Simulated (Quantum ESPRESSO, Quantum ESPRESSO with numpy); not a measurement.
# AlP: band edges against volume, part 3 of 3

How do the gap and the masses of AlP follow its volume? The cell was relaxed beforehand at this level; its volume lies 3.1 % over that of the starting entry.

Quantum ESPRESSO 7.5; DFT PBE, scalar-relativistic, plane waves, PseudoDojo norm-conserving pseudopotentials, table sr-pbe-0.4.1-standard.

So far, gap (eV): step 4 (band edges, V/V0 = 1) 1.63; step 10 (cell volume -4.0 %) 1.55; step 12 (cell volume +4.0 %) 1.70; step 14 (cell volume -6.0 %) 1.50; step 16 (cell volume +6.0 %) 1.73.

The database entry behind the starting cell differs from later determinations by our own check (0.1 to 0.3 % short, probably kX units), so it need not match the best structure at ambient conditions.

### Step 18. Band edges, V/V0 = 0.91

bands.in

```
&control
  verbosity = 'high'
   calculation = 'bands'
   prefix = 'x'
   outdir = './tmp'
   pseudo_dir = './pseudo'
/
&system
  nbnd = 12
   ibrav = 0
   nat = 2
   ntyp = 2
   ecutwfc = 44.0
   occupations = 'smearing'
   smearing = 'gaussian'
   degauss = 0.001
/
&electrons
  diago_full_acc = .true.
  diago_thr_init = 1.0d-9
   conv_thr = 1.0d-10
   mixing_beta = 0.7
   electron_maxstep = 100
/
ATOMIC_SPECIES
 Al     26.9815  Al.upf
 P      30.9738  P.upf
CELL_PARAMETERS angstrom
     0.000000000    2.668020234    2.668020234
     2.668020234    0.000000000    2.668020234
     2.668020234    2.668020234    0.000000000
ATOMIC_POSITIONS crystal
 Al     0.000000000   0.000000000   0.000000000
 P      0.750000000   0.750000000   0.750000000
K_POINTS crystal
 106
   0.000000000  0.500000000  0.500000000 1
   0.000000000  0.516985144  0.516985144 1
   0.016985144  0.500000000  0.516985144 1
   0.016985144  0.516985144  0.500000000 1
   0.012010311  0.512010311  0.524020621 1
  -0.012010311  0.512010311  0.500000000 1
   0.012010311  0.524020621  0.512010311 1
  -0.012010311  0.500000000  0.512010311 1
      [... 98 more points cut here ...]
```

Command:

```console
> OMP_NUM_THREADS=1 mpirun -n 4 pw.x -nk 4 -in bands.in > bands.out
```

The program printed:

```text
[banner, memory and clock lines left out]
Program PWSCF v.7.5

     Atomic positions and unit cell read from directory:
     ./tmp/x.save/

     Message from routine setup:
     using ibrav=0 with symmetry is DISCOURAGED, use correct ibrav instead

     G-vector sticks info

     bravais-lattice index     =            0
     lattice parameter (alat)  =       7.1302  a.u.
     unit-cell volume          =     256.3268 (a.u.)^3
     number of atoms/cell      =            2
     number of atomic types    =            2
     number of electrons       =         8.00
[...]
18.1718  18.1718  18.5063  18.7104

          k = 0.7071 0.0240 0.0000 (  1260 PWs)   bands (ev):

    -3.6193   0.1675   3.4486   3.4511   7.1694   8.1797  17.2444  17.3535
    17.8297  18.0145  18.7118  18.8663

          k = 0.7071 0.0000 0.0240 (  1260 PWs)   bands (ev):

    -3.6193   0.1675   3.4486   3.4511   7.1694   8.1797  17.2444  17.3535
    17.8297  18.0145  18.7118  18.8663

     [... levels at further points cut ...]
          k = 0.0104-0.0104-0.0104 (  1243 PWs)   bands (ev):

    -6.2036   5.6899   5.7106   5.7106   9.6050  10.3668  10.3695  10.3695
    14.5931  14.5931  16.5189  18.2643

     XML data file, pseudopotentials, collected wavefunctions
```

The job ended after 12 s (4 MPI ranks of Intel Xeon at 2.50GHz (Skylake/Cascade Lake), shared host; peak memory 0.21 GiB).

Principal masses from central differences at 0.008 and 0.03 1/Å; none where several bands meet, where no mass tensor could be fitted or where the gap at the point is too small for a parabola; 0.04 and 0.08 1/Å away from Γ, extrapolated to zero step, since the plane-wave count jumps with k. Band extrema:

```tsv
band	point	k1	k2	k3	valleys in the zone	degeneracy	E - E_VBM (eV)	direct gap there (eV)	m1 (m_e)	m2 (m_e)	m3 (m_e)	DOS mass of one valley (m_e)	conductivity mass (m_e)	non-parabolicity (1/eV)
conduction	X	0	0.5	0.5	3	1	1.431	3.681	0.238	0.238	0.736	0.347	0.308	-
valence	Γ	0	0	0	1	3	0	3.876	-	-	-	-	-	-
```

The gap is 1.431 eV, -194 meV against the first member of the series.

### Step 19. Cell, V/V0 = 0.88

The cell differs from the one that the last finished run ended in (a 3.773 → 3.731 Å, b 3.773 → 3.731 Å, c 3.773 → 3.731 Å).

scf.in

```
&control
   calculation = 'scf'
   prefix = 'x'
   outdir = './tmp'
   pseudo_dir = './pseudo'
   tprnfor = .true.
   tstress = .true.
/
&system
   ibrav = 0
   nat = 2
   ntyp = 2
   ecutwfc = 44.0
   occupations = 'smearing'
   smearing = 'gaussian'
   degauss = 0.001
/
&electrons
   conv_thr = 1.0d-10
   mixing_beta = 0.7
   electron_maxstep = 100
/
ATOMIC_SPECIES
 Al     26.9815  Al.upf
 P      30.9738  P.upf
CELL_PARAMETERS angstrom
     0.000000000    2.638373111    2.638373111
     2.638373111    0.000000000    2.638373111
     2.638373111    2.638373111    0.000000000
ATOMIC_POSITIONS crystal
 Al     0.000000000   0.000000000   0.000000000
 P      0.750000000   0.750000000   0.750000000
K_POINTS automatic
 8 8 8 0 0 0
```

Command:

```console
> OMP_NUM_THREADS=1 mpirun -n 4 pw.x -nk 4 -in scf.in > scf.out
```

The program printed:

```text
[banner, memory and clock lines left out]
Program PWSCF v.7.5

     Message from routine setup:
     using ibrav=0 with symmetry is DISCOURAGED, use correct ibrav instead

     G-vector sticks info

     bravais-lattice index     =            0
     lattice parameter (alat)  =       7.0510  a.u.
     unit-cell volume          =     247.8764 (a.u.)^3
     number of atoms/cell      =            2
     number of atomic types    =            2
[...]
Total force =     0.000000     Total SCF correction =     0.000000

     Computing stress (Cartesian axis) and pressure

          total   stress  (Ry/bohr**3)                   (kbar)     P=      136.89
   0.00093055   0.00000000  -0.00000000          136.89        0.00       -0.00
   0.00000000   0.00093055  -0.00000000            0.00      136.89       -0.00
   0.00000000  -0.00000000   0.00093055            0.00       -0.00      136.89

     XML data file, charge density, pseudopotentials, collected wavefunctions
[key lines of the parts left out:]
!    total energy              =     -18.56342264 Ry
the Fermi energy is     6.7226 ev
convergence has been achieved in   8 iterations
```

Wall time 5 s (4 MPI ranks); peak memory 0.21 GiB; 18 s of CPU time.

The pressure is 13.69 GPa.

The run ends at a pressure of 13.69 GPa.

### Step 20. Band edges, V/V0 = 0.88

bands.in

```
&control
  verbosity = 'high'
   calculation = 'bands'
   prefix = 'x'
   outdir = './tmp'
   pseudo_dir = './pseudo'
/
&system
  nbnd = 12
   ibrav = 0
   nat = 2
   ntyp = 2
   ecutwfc = 44.0
   occupations = 'smearing'
   smearing = 'gaussian'
   degauss = 0.001
/
&electrons
  diago_full_acc = .true.
  diago_thr_init = 1.0d-9
   conv_thr = 1.0d-10
   mixing_beta = 0.7
   electron_maxstep = 100
/
ATOMIC_SPECIES
 Al     26.9815  Al.upf
 P      30.9738  P.upf
CELL_PARAMETERS angstrom
     0.000000000    2.638373111    2.638373111
     2.638373111    0.000000000    2.638373111
     2.638373111    2.638373111    0.000000000
ATOMIC_POSITIONS crystal
 Al     0.000000000   0.000000000   0.000000000
 P      0.750000000   0.750000000   0.750000000
K_POINTS crystal
 106
   0.000000000  0.500000000  0.500000000 1
   0.000000000  0.516796405  0.516796405 1
   0.016796405  0.500000000  0.516796405 1
   0.016796405  0.516796405  0.500000000 1
   0.011876852  0.511876852  0.523753704 1
  -0.011876852  0.511876852  0.500000000 1
   0.011876852  0.523753704  0.511876852 1
  -0.011876852  0.500000000  0.511876852 1
      [... 98 more points cut here ...]
```

Command:

```console
> OMP_NUM_THREADS=1 mpirun -n 4 pw.x -nk 4 -in bands.in > bands.out
```

The program printed:

```text
[banner, memory and clock lines left out]
Program PWSCF v.7.5

     Atomic positions and unit cell read from directory:
     ./tmp/x.save/

     Message from routine setup:
     using ibrav=0 with symmetry is DISCOURAGED, use correct ibrav instead

     G-vector sticks info

     bravais-lattice index     =            0
     lattice parameter (alat)  =       7.0510  a.u.
     unit-cell volume          =     247.8764 (a.u.)^3
     number of atoms/cell      =            2
     number of atomic types    =            2
     number of electrons       =         8.00
[...]
18.6924  18.6924  19.1819  19.2613

          k = 0.7071 0.0238 0.0000 (  1234 PWs)   bands (ev):

    -3.3559   0.3904   3.7226   3.7250   7.4405   8.5066  17.8601  17.9917
    18.3542  18.5183  19.3479  19.4311

          k = 0.7071 0.0000 0.0238 (  1234 PWs)   bands (ev):

    -3.3559   0.3904   3.7226   3.7250   7.4405   8.5066  17.8601  17.9917
    18.3542  18.5183  19.3479  19.4311

     [... levels at further points cut ...]
          k = 0.0103-0.0103-0.0103 (  1243 PWs)   bands (ev):

    -6.0664   6.0381   6.0583   6.0583  10.2447  10.7585  10.7609  10.7609
    14.9761  14.9761  17.1179  18.7594

     XML data file, pseudopotentials, collected wavefunctions
```

The job ended after 13 s (4 MPI ranks; peak memory 0.21 GiB).

Principal masses from central differences at 0.008 and 0.03 1/Å; none where several bands meet, where no mass tensor could be fitted or where the gap at the point is too small for a parabola; 0.04 and 0.08 1/Å away from Γ, extrapolated to zero step, since the plane-wave count jumps with k. Band extrema:

```tsv
band	point	k1	k2	k3	valleys in the zone	degeneracy	E - E_VBM (eV)	direct gap there (eV)	m1 (m_e)	m2 (m_e)	m3 (m_e)	DOS mass of one valley (m_e)	conductivity mass (m_e)	non-parabolicity (1/eV)
conduction	X	0	0.5	0.5	3	1	1.354	3.677	0.234	0.234	0.717	0.339	0.301	-
valence	Γ	0	0	0	1	3	0	4.168	-	-	-	-	-	-
```

The gap is 1.354 eV, -271 meV against the first member of the series.

### Step 21. The series

This step: DFT PBE, scalar-relativistic, plane waves, PseudoDojo norm-conserving pseudopotentials, table sr-pbe-0.4.1-standard (Quantum ESPRESSO with numpy post-processing).

Volume imposed; symmetry fixes shape and sites; hole masses are thermal values and scatter by a few per cent. Series, by row:

```tsv
V/V0	strain of the first free axis	strain of the second free axis	pressure (GPa)	volume (Å³/atom)	gap (eV)	VBM	CBM	electron conductivity mass (m_e)	hole conductivity mass (m_e)
0.88	-	-	13.69	18.37	1.354	Γ	X	0.301	0.508
0.91	-	-	9.44	18.99	1.431	Γ	X	0.308	0.524
0.94	-	-	5.8	19.62	1.502	Γ	X	0.314	0.54
0.96	-	-	3.66	20.04	1.545	Γ	X	0.319	0.549
0.98	-	-	1.74	20.45	1.586	Γ	X	0.323	0.559
1	-	-	0	20.87	1.625	Γ	X	0.327	0.569
1.02	-	-	-1.56	21.29	1.662	Γ	X	0.331	0.578
1.04	-	-	-2.98	21.7	1.696	Γ	X	0.336	0.619
1.06	-	-	-4.25	22.12	1.729	Γ	X	0.34	0.627
```

### Step 22. Outcome

```
V/V0 = 0.88 : gap 1.354 eV, electron conductivity mass 0.301 mₑ, pressure 13.7 GPa
V/V0 = 0.91 : gap 1.431 eV, electron conductivity mass 0.308 mₑ, pressure 9.4 GPa
V/V0 = 0.94 : gap 1.502 eV, electron conductivity mass 0.314 mₑ, pressure 5.8 GPa
V/V0 = 0.96 : gap 1.545 eV, electron conductivity mass 0.319 mₑ, pressure 3.7 GPa
V/V0 = 0.98 : gap 1.586 eV, electron conductivity mass 0.323 mₑ, pressure 1.7 GPa
V/V0 = 1    : gap 1.625 eV, electron conductivity mass 0.327 mₑ, pressure 0.0 GPa
V/V0 = 1.02 : gap 1.662 eV, electron conductivity mass 0.331 mₑ, pressure -1.6 GPa
V/V0 = 1.04 : gap 1.696 eV, electron conductivity mass 0.336 mₑ, pressure -3.0 GPa
V/V0 = 1.06 : gap 1.729 eV, electron conductivity mass 0.34 mₑ, pressure -4.2 GPa
```

**Reading.** A parabola through the 5 volumes nearest rest with the conduction minimum at X gives dE_g/dlnV = 1.88 eV at V/V0 = 1, and the pressures give a bulk modulus of 83 GPa there, so the gap moves by -23 meV/GPa. The structure type is kept, and no dislocations or phase changes relieve the strain. Masses in the series are curvatures where the edge is a single band and thermal averages where it is degenerate or crowded, so they are not all alike in kind. Semilocal functionals usually give gaps that are too small, and light masses that are too light along with them. Without spin–orbit coupling the valence top is threefold; the coupling would split off one band and change the heavy-hole masses.

[Launcher and loader lines and one remark on files are left out of these logs.]

[Logs are printed without paths, hosts, clocks, repeated set-up lines and the standing remarks that a program may print on its own settings, such as how far it seeks lower states.]

[Hosts, paths, dates, database ids (printed as entryN), source tags and the programs' standing remarks are cut or masked in the printed files.]
